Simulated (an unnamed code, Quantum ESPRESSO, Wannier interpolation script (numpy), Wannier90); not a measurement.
# CrN: intrinsic Hall effects, part 2 of 2

Wanted: a Wannier model of CrN with spin–orbit coupling, checked against the run, and its Hall response.

unnamed code; PBEsol, plane waves, spinors with spin–orbit coupling; Wannier interpolation.

So far. Step 2 (SCF on spinors): The run ends ferromagnetic, in the typed pattern. Step 3 (Wannier functions): The run wrote the overlaps, projections and energies for the next step.

### Step 5. A variant

Level of this step: Wannier interpolation of PBEsol plane-wave DFT on spinors with spin-orbit coupling, norm-conserving fully relativistic potentials; rigid bands, intrinsic parts; majority spin along the axis (Wannier interpolation script (numpy)).

The frozen window is ended under the Fermi energy on purpose, to show what it protects.

File berry.in:

```
seed = w
model = projections
fermi_energy = 13.75054
temperature = 300
threads = 2
electrons = 11
moments = -0.000 1.817 0.000  -0.000 0.382 0.000
meshes = 25 25 25  55 55 55
reduce_mesh = true
outer_window = -2.91 27.39
subspace_iterations = 15
spread_steps = 150
start = atomic
broadening = 0.05
frozen_window = -2.91 13.25
bands_file = bands.tsv
path = 0 0 0  -0.5 -0.5 0  -0.375 -0.375 0.25  -0.375 0 0.375  0 0 0  -0 -0 0.5
check_window = 1.5
```

On the command line:

```sh
$ python berry.py berry.in
```

Log:

```text
Wannier interpolation of Berry-phase quantities

 bands 32, functions 20, k-points 125 (5 5 5), neighbours 8
 states in the outer window: 20 to 23; frozen: 10 to 11
 subspace: Omega_I = 12.2885 A^2 after 15 iterations; least singular value of the projections 2.16e-02; spread descent 20 steps; share on the trial orbitals 0.9664
 total spread 29.3494 A^2
   n      centre (A)                     spread (A^2)
   1    1.0999    1.0999    1.0999     8.5844
   2    1.0999    1.0999    1.0999     8.5844
   3    1.0999    1.0999    1.0999     0.6498
   4    1.0999    1.0999    1.0999     0.6498
   5    1.0999    1.0999    1.0999     0.5652
   6    1.0999    1.0999    1.0999     0.5652
[...]
sums are averaged over 8 operations of the point group (4 with time reversal)
 Fermi level of the model for 11 electrons at 300 K: 13.8310 eV (+80 meV from the typed one)

 bands on the path within 1.5 eV of the Fermi level: miss against the run's own, r.m.s. 98.1 meV, largest 638 meV (660 levels)
 model ready after 4 s

 anomalous Hall conductivity at the Fermi level (S/cm)
   mesh            T = 0: yz          zx          xy    |  T: yz          zx          xy       seconds   points summed
   25   25   25          0.0       -68.3         0.0  |         0.0       -93.3         0.0       8.3     15625
   55   55   55          0.0      -154.6         0.0  |         0.0      -100.2         0.0      13.0     25125
 mesh 25 25 25: spin Hall z:xy x:yz y:zx    -177.0    -148.2     -19.0; orbital     675.4     689.0     684.2; Nernst   0.000  -0.176   0.000
 mesh 55 55 55: spin Hall z:xy x:yz y:zx    -243.1    -167.1     -19.3; orbital     686.3     691.3     692.2; Nernst   0.000  -0.346   0.000
 largest part removed by the averaging on the shifted mesh 25 25 25 (noise of model and mesh): ahc 11, shc 355, ohc 10

 at the Fermi level, T = 300 K: states below 10.999, density of states 0.837 /eV a cell
 anomalous Nernst conductivity yz zx xy (A/(m K)):     0.000    -0.346     0.000
 plasma energies xx yy zz (eV):    7.584    7.570    7.584
 spin moment of the model (muB):    0.000    1.977    0.000
 orbital moment about the atoms (muB):   0.0000  -0.0102   0.0000
 spin Hall conductivity ((hbar/e) S/cm); rows current, columns field
   x         0.0        0.0        0.0
             0.0        0.0     -167.1
             0.0      243.1        0.0
   y         0.0        0.0       19.3
             0.0        0.0        0.0
           -19.3        0.0        0.0
   z         0.0     -243.1        0.0
           167.1        0.0        0.0
             0.0        0.0        0.0
 orbital (atom-centred) Hall conductivity ((hbar/e) S/cm); rows current, columns field
   x         0.0        0.0        0.0
             0.0        0.0      691.3
             0.0     -686.3        0.0
   y         0.0        0.0     -692.2
             0.0        0.0        0.0
           692.2        0.0        0.0
   z         0.0      686.3        0.0
          -691.3        0.0        0.0
             0.0        0.0        0.0
 Berry curvature dipole D_ab:  -0.0016   0.0000   0.0000   0.0000   0.0000   0.0000   0.0000   0.0000   0.0016

[...]
done after 26 s
```

The job ended after 26 s (2 threads of Arm Neoverse V1, shared host; peak memory 0.21 GiB; 48 s of CPU time).

Read from the output:

| Item | Value |
| --- | --- |
| gauge-invariant spread | 12.29 Å² |
| miss along the path near the Fermi energy, r.m.s. | 0.09807 eV |
| miss along the path near the Fermi energy, largest | 0.6375 eV |
| total spread | 29.35 Å² |

The miss along the path goes from 95 to 98 meV r.m.s. This model isn't held to the run's states at the Fermi energy, so its sums don't count.

### Step 6. A variant

One choice of the model is changed to see whether the results hang on it: a narrow outer window.

berry.in, as its differences from that of step 5:

```diff
@@ -9,3 +9,3 @@
 reduce_mesh = true
-outer_window = -2.91 27.39
+frozen_window = -2.91 16.75
 subspace_iterations = 15
@@ -14,3 +14,3 @@
 broadening = 0.05
-frozen_window = -2.91 13.25
+outer_window = -2.91 23.32
 bands_file = bands.tsv
```

On the command line:

```sh
$ python berry.py berry.in
```

Log:

```text
Wannier interpolation of Berry-phase quantities

 bands 32, functions 20, k-points 125 (5 5 5), neighbours 8
 states in the outer window: 20 to 21; frozen: 12 to 18
 subspace: Omega_I = 14.7948 A^2 after 15 iterations; least singular value of the projections 2.83e-02; spread descent 23 steps; share on the trial orbitals 0.9947
 total spread 31.8653 A^2
   n      centre (A)                     spread (A^2)
   1    1.0999    1.0999    1.0999     9.3479
   2    1.1000    1.0999    1.0999     9.3479
   3    1.0999    1.0999    1.0999     0.6537
   4    1.1000    1.0999    1.0999     0.6537
   5    1.0999    1.0999    1.0999     0.6499
   6    1.0999    1.0999    1.0999     0.6499
[...]
sums are averaged over 8 operations of the point group (4 with time reversal)
 Fermi level of the model for 11 electrons at 300 K: 13.7384 eV (-12 meV from the typed one)

 bands on the path within 1.5 eV of the Fermi level: miss against the run's own, r.m.s. 81.9 meV, largest 440 meV (714 levels)
 model ready after 4 s

 anomalous Hall conductivity at the Fermi level (S/cm)
   mesh            T = 0: yz          zx          xy    |  T: yz          zx          xy       seconds   points summed
   25   25   25          0.0       -75.1         0.0  |         0.0       -96.4         0.0       7.5     15625
   55   55   55          0.0       -40.5         0.0  |         0.0       -95.8         0.0      12.5     25125
 mesh 25 25 25: spin Hall z:xy x:yz y:zx    -240.2    -124.0     -21.4; orbital     982.9    1005.0     999.9; Nernst   0.000  -0.358   0.000
 mesh 55 55 55: spin Hall z:xy x:yz y:zx    -112.7    -101.8     -13.7; orbital    1001.2    1012.4    1011.9; Nernst   0.000  -0.231   0.000
 largest part removed by the averaging on the shifted mesh 25 25 25 (noise of model and mesh): ahc 39, shc 481, ohc 29

 at the Fermi level, T = 300 K: states below 10.998, density of states 0.947 /eV a cell
 anomalous Nernst conductivity yz zx xy (A/(m K)):     0.000    -0.231     0.000
 plasma energies xx yy zz (eV):    6.385    6.394    6.385
 spin moment of the model (muB):    0.000    1.989    0.000
 orbital moment about the atoms (muB):   0.0000  -0.0105   0.0000
 spin Hall conductivity ((hbar/e) S/cm); rows current, columns field
   x         0.0        0.0        0.0
             0.0        0.0     -101.8
             0.0      112.7        0.0
   y         0.0        0.0       13.7
             0.0        0.0        0.0
           -13.7        0.0        0.0
   z         0.0     -112.7        0.0
           101.8        0.0        0.0
             0.0        0.0        0.0
 orbital (atom-centred) Hall conductivity ((hbar/e) S/cm); rows current, columns field
   x         0.0        0.0        0.0
             0.0        0.0     1012.4
             0.0    -1001.2        0.0
   y         0.0        0.0    -1011.9
             0.0        0.0        0.0
          1011.9        0.0        0.0
   z         0.0     1001.2        0.0
         -1012.4        0.0        0.0
             0.0        0.0        0.0
 Berry curvature dipole D_ab:  -0.0279   0.0000   0.0000   0.0000   0.0000   0.0000   0.0000   0.0000   0.0279

[...]
done after 24 s
```

It took 24 s on 2 threads; peak memory 0.21 GiB; 45 s of CPU time.

Read from the output:

```yaml
gauge_invariant_spread: 14.79 Å²
miss_along_the_path_near_the_fermi_energy_r_m_s: 0.08186 eV
miss_along_the_path_near_the_fermi_energy_largest: 0.4402 eV
total_spread: 31.87 Å²
```

The miss along the path goes from 95 to 82 meV r.m.s. That is beyond the limits, so its sums don't count.

### Step 7. Summary of results

| Property | Result |
| --- | --- |
| Hall conductivities | none obtained |

**Reading.** No Hall value is taken from this chain: the model missed its limits, as told above.

[Logs and program files are shortened in this print: banners, set-up blocks, solver, clock and traceback lines can be left out without a mark of their own.]

[Logs are printed without paths, hosts, clocks, repeated set-up lines and the standing remarks that a program may print on its own settings, such as how far it seeks lower states.]

[Hosts, paths, dates, database ids (printed as entryN), source tags and the programs' standing remarks are cut or masked in the printed files.]

[Where a cell is said to come from a database of computed structures, the database is the Materials Project.]

[Lattice constants of own cells that a recipe calls measured were typed without a cited source.]

[This study's Quantum ESPRESSO runs used version 7.5.]
